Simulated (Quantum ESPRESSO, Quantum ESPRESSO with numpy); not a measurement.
# BaO2: deformation potentials from strained cells, part 3 of 3

What does a small strain do to the gap and valleys of BaO2? The cell was relaxed beforehand at this level; its volume lies 18.0 % under that of the starting entry.

Quantum ESPRESSO 7.5; DFT LDA, scalar-relativistic, plane waves, GBRV ultrasoft pseudopotentials.

So far. Step 2 (Ground state): At this level the gap is 1.66 eV on the k-mesh of the self-consistent run, which can miss the band edges. Step 3 (Curvature at the band edges): The refined gap is 1.656 eV, within a few meV of the value on the ground-state mesh. Spin–orbit coupling is left out, and with these heavy atoms it can move the edges and change the masses.

**18. Ground state of the strained cell: along z, -1 %**

The same strain reversed: the difference of the two runs gives the linear term.

The cell differs from the one that the last finished run ended in (c 3.495 → 3.426 Å).

Input file relax.in:

```
 &control
    calculation='relax',
    prefix='x',
    outdir='./tmp',
    pseudo_dir='./pseudo',
    tprnfor=.true.,
    tstress=.true.,
    forc_conv_thr=1.5d-04,
    etot_conv_thr=1.0d-06,
    nstep=40,
 /
 &system
    ibrav=0,
    nat=3,
    ntyp=2,
    ecutwfc=45.0,
    ecutrho=270.0,
    occupations='fixed',
    nbnd=13,
 /
 &electrons
    conv_thr=1.0d-10,
    mixing_beta=0.7,
    electron_maxstep=100,
 /
 &ions
 /
ATOMIC_SPECIES
 Ba    137.3270  Ba.upf
 O      15.9990  O.upf
CELL_PARAMETERS angstrom
     1.954274262   -3.408227219    0.000000000
     1.954274262    3.408227219    0.000000000
     0.000000000    0.000000000    3.425517096
ATOMIC_POSITIONS crystal
 Ba     0.000000000   0.000000000   0.000000000
 O      0.391342786   0.608657214   0.500000000
 O      0.608657214   0.391342786   0.500000000
K_POINTS automatic
 6 6 6 0 0 0
```

Command:

```console
$ OMP_NUM_THREADS=1 mpirun -n 4 pw.x -nk 4 -in relax.in > relax.out
```

The log of the run:

```text
[banner, memory and clock lines left out]
Program PWSCF v.7.5

     Message from routine setup:
     using ibrav=0 with symmetry is DISCOURAGED, use correct ibrav instead

     G-vector sticks info

     bravais-lattice index     =            0
     lattice parameter (alat)  =       7.4243  a.u.
     unit-cell volume          =     307.9405 (a.u.)^3
     number of atoms/cell      =            3
     number of atomic types    =            2
     number of electrons       =        22.00
[...]
(criteria: energy <  1.0E-06 Ry, force <  1.5E-04 Ry/Bohr)

     End of BFGS Geometry Optimization

     Final energy             =    -135.0311033284 Ry

     File ./tmp/x.bfgs deleted, as requested
Begin final coordinates

ATOMIC_POSITIONS (crystal)
Ba               0.0000000000        0.0000000000        0.0000000000
O                0.3913300222        0.6086699778        0.5000000000
O                0.6086699778        0.3913300222        0.5000000000
End final coordinates

     XML data file, charge density, pseudopotentials, collected wavefunctions
[key lines of the parts left out:]
!    total energy              =    -135.03110333 Ry
convergence has been achieved in   4 iterations
```

Run time: 7.4 s. Hardware: 4 MPI ranks of Arm Neoverse V2, shared host; peak memory 0.14 GiB; 29 s of CPU time.

**19. Strained cell: along z, -1 %**

Input file bands.in:

```
 &control
  verbosity = 'high'
    calculation='bands',
    prefix='x',
    outdir='./tmp',
    pseudo_dir='./pseudo',
 /
 &system
  nbnd = 17
    ibrav=0,
    nat=3,
    ntyp=2,
    ecutwfc=45.0,
    ecutrho=270.0,
    occupations='fixed',
 /
 &electrons
  diago_full_acc = .true.
  diago_thr_init = 1.0d-9
    conv_thr=1.0d-10,
    mixing_beta=0.7,
    electron_maxstep=100,
 /
 ATOMIC_SPECIES
 Ba    137.3270  Ba.upf
 O      15.9990  O.upf
CELL_PARAMETERS angstrom
     1.954274262   -3.408227219    0.000000000
     1.954274262    3.408227219    0.000000000
     0.000000000    0.000000000    3.425517096
ATOMIC_POSITIONS crystal
 Ba     0.000000000   0.000000000   0.000000000
 O      0.391330022   0.608669978   0.500000000
 O      0.608669978   0.391330022   0.500000000
K_POINTS crystal
 2
   0.000000000  0.000000000  0.000000000 1
   0.500000000  0.500000000  0.500000000 1
```

Command:

```console
$ OMP_NUM_THREADS=1 mpirun -n 4 pw.x -nk 4 -in bands.in > bands.out
```

The log of the run:

```text
[banner, memory and clock lines left out]
Program PWSCF v.7.5

     Atomic positions and unit cell read from directory:
     ./tmp/x.save/

     Message from routine setup:
     using ibrav=0 with symmetry is DISCOURAGED, use correct ibrav instead

     Message from routine divide_et_impera:
     suboptimal parallelization: some nodes have no k-points

     G-vector sticks info

     bravais-lattice index     =            0
     lattice parameter (alat)  =       7.4243  a.u.
     unit-cell volume          =     307.9405 (a.u.)^3
     number of atoms/cell      =            3
[...]
Davidson diagonalization with overlap

     Computing kpt #:     1  of     1 on this pool

     ethr =  1.00E-09,  avg # of iterations = 47.0

     End of band structure calculation

          k = 0.0000 0.0000 0.0000 (  1563 PWs)   bands (ev):

   -16.8296 -10.9826  -4.1771  -1.6520  -1.1379  -1.1281   3.1276   6.1471
     6.6594   7.8016   9.6377  11.4710  14.4969  14.7256  15.9926  16.4514
    18.1519

          k = 1.0052 0.0000 0.5735 (  1576 PWs)   bands (ev):

   -16.2193 -11.2630  -4.9891  -2.1844  -2.1710  -1.2232   4.0976   4.4697
     4.9974   8.9912   9.7728  12.2593  16.2300  16.5245  18.5734  18.6632
    18.7566

     XML data file, pseudopotentials, collected wavefunctions
```

The job ended after 1.3 s (4 MPI ranks; peak memory 0.14 GiB; 4.7 s of CPU time).

From the highest filled level of the list; bands 1 to 11 are filled. Levels at the listed points:

| k1 | k2 | k3 | band 9 (eV) | band 10 (eV) | band 11 (eV) | band 12 (eV) | band 13 (eV) | band 14 (eV) |
| --- | --- | --- | --- | --- | --- | --- | --- | --- |
| 0 | 0 | 0 | -3.113 | -1.971 | -0.1351 | 1.698 | 4.724 | 4.953 |
| 0.5 | 0.5 | 0.5 | -4.775 | -0.7816 | 0 | 2.486 | 6.457 | 6.752 |

**20. Deformation potentials**

Levels of different cells share no zero. Differences between bands need none; single edges are taken against the potential at the nuclei.

This step: DFT LDA, scalar-relativistic, plane waves, GBRV ultrasoft pseudopotentials (Quantum ESPRESSO with numpy post-processing).

This step gave:

| Quantity | Value |
| --- | --- |
| modulus for uniform scaling (Voigt) | 86.8 GPa |
| conduction volume potential | 1.918 eV, from the electrostatic potential at the nuclei |
| valence volume potential | 1.694 eV, from the electrostatic potential at the nuclei |
| longitudinal constants | 207.5, 78.8, 205.4 GPa, along x, y and z of the run's Cartesian frame, ions relaxed |
| effective acoustic potentials | 2.04, 4.39 eV, electrons and holes, as the scattering model takes them: the volume part, with a shear part where a uniaxial potential or b and d were obtained; below cubic symmetry the r.m.s. over the strain directions that were run, each counted once |
| bulk modulus | 50.2 GPa |
| volume deformation potential of the gap | 0.224 eV, dE_gap/dlnV |
| pressure coefficient of the gap | -81.3 meV/GPa |

Central differences at +-0.01; hydro per unit volume strain; mean over a degenerate set; potential at the nuclei: smooth potential under a Gaussian of 0.2 Å, mean over atoms; neither reference gives absolute potentials. Deformation, by row:

| strain | band | point | kx (Å⁻¹) | ky (Å⁻¹) | kz (Å⁻¹) | dE/d(strain), from the electrostatic potential at the nuclei (eV) | the same from the deepest semicore band (eV) | lowest branch less the mean (eV) | highest branch less the mean (eV) |
| --- | --- | --- | --- | --- | --- | --- | --- | --- | --- |
| hydro | conduction | Γ | 0 | 0 | 0 | 1.918 | - | - | - |
| hydro | valence | T | 0 | 0.922 | -0.908 | 1.694 | - | - | - |
| xx | conduction | Γ | 0 | 0 | 0 | 1.863 | - | - | - |
| xx | valence | T | 0 | 0.922 | -0.908 | 3.757 | - | - | - |
| yy | conduction | Γ | 0 | 0 | 0 | 2.806 | - | - | - |
| yy | valence | T | 0 | 0.922 | -0.908 | -3.971 | - | - | - |
| zz | conduction | Γ | 0 | 0 | 0 | 1.065 | - | - | - |
| zz | valence | T | 0 | 0.922 | -0.908 | 5.296 | - | - | - |

One per cent more volume, by uniform scaling, moves the gap of 1.66 eV by +2 meV.

**21. Outcome**

| Property | Result |
| --- | --- |
| modulus for uniform scaling (Voigt) | 86.8 GPa |
| conduction volume potential | 1.918 eV, from the electrostatic potential at the nuclei |
| valence volume potential | 1.694 eV, from the electrostatic potential at the nuclei |
| longitudinal constants | 207.5, 78.8, 205.4 GPa, along x, y and z of the run's Cartesian frame, ions relaxed |
| effective acoustic potentials | 2.04, 4.39 eV, electrons and holes, as the scattering model takes them: the volume part, with a shear part where a uniaxial potential or b and d were obtained; below cubic symmetry the r.m.s. over the strain directions that were run, each counted once |
| bulk modulus | 50.2 GPa |
| volume deformation potential of the gap | 0.224 eV, dE_gap/dlnV |
| pressure coefficient of the gap | -81.3 meV/GPa |

What this shows: The gap changes by 0.22 eV per unit of uniform volume strain, and by -81 meV per GPa of hydrostatic pressure. The gap hardly moves with uniform scaling of the cell. Pressure strains the axes unevenly, the soft one most, so the pressure coefficient follows from the strain along each axis and is not the volume potential over the bulk modulus. Differences between bands need no reference. Shifts of a single edge depend on the reference, and the one used here is not absolute. Spin–orbit coupling is left out, which can shift and split bands of the heavier elements. Below cubic symmetry pressure strains the axes unequally, so the pressure coefficient is built from the potentials along the axes and differs from −a/B.

[Launcher and loader lines and one remark on files are left out of these logs.]

[Logs are printed without paths, hosts, clocks, repeated set-up lines and the standing remarks that a program may print on its own settings, such as how far it seeks lower states.]

[Hosts, paths, dates, database ids (printed as entryN), source tags and the programs' standing remarks are cut or masked in the printed files.]
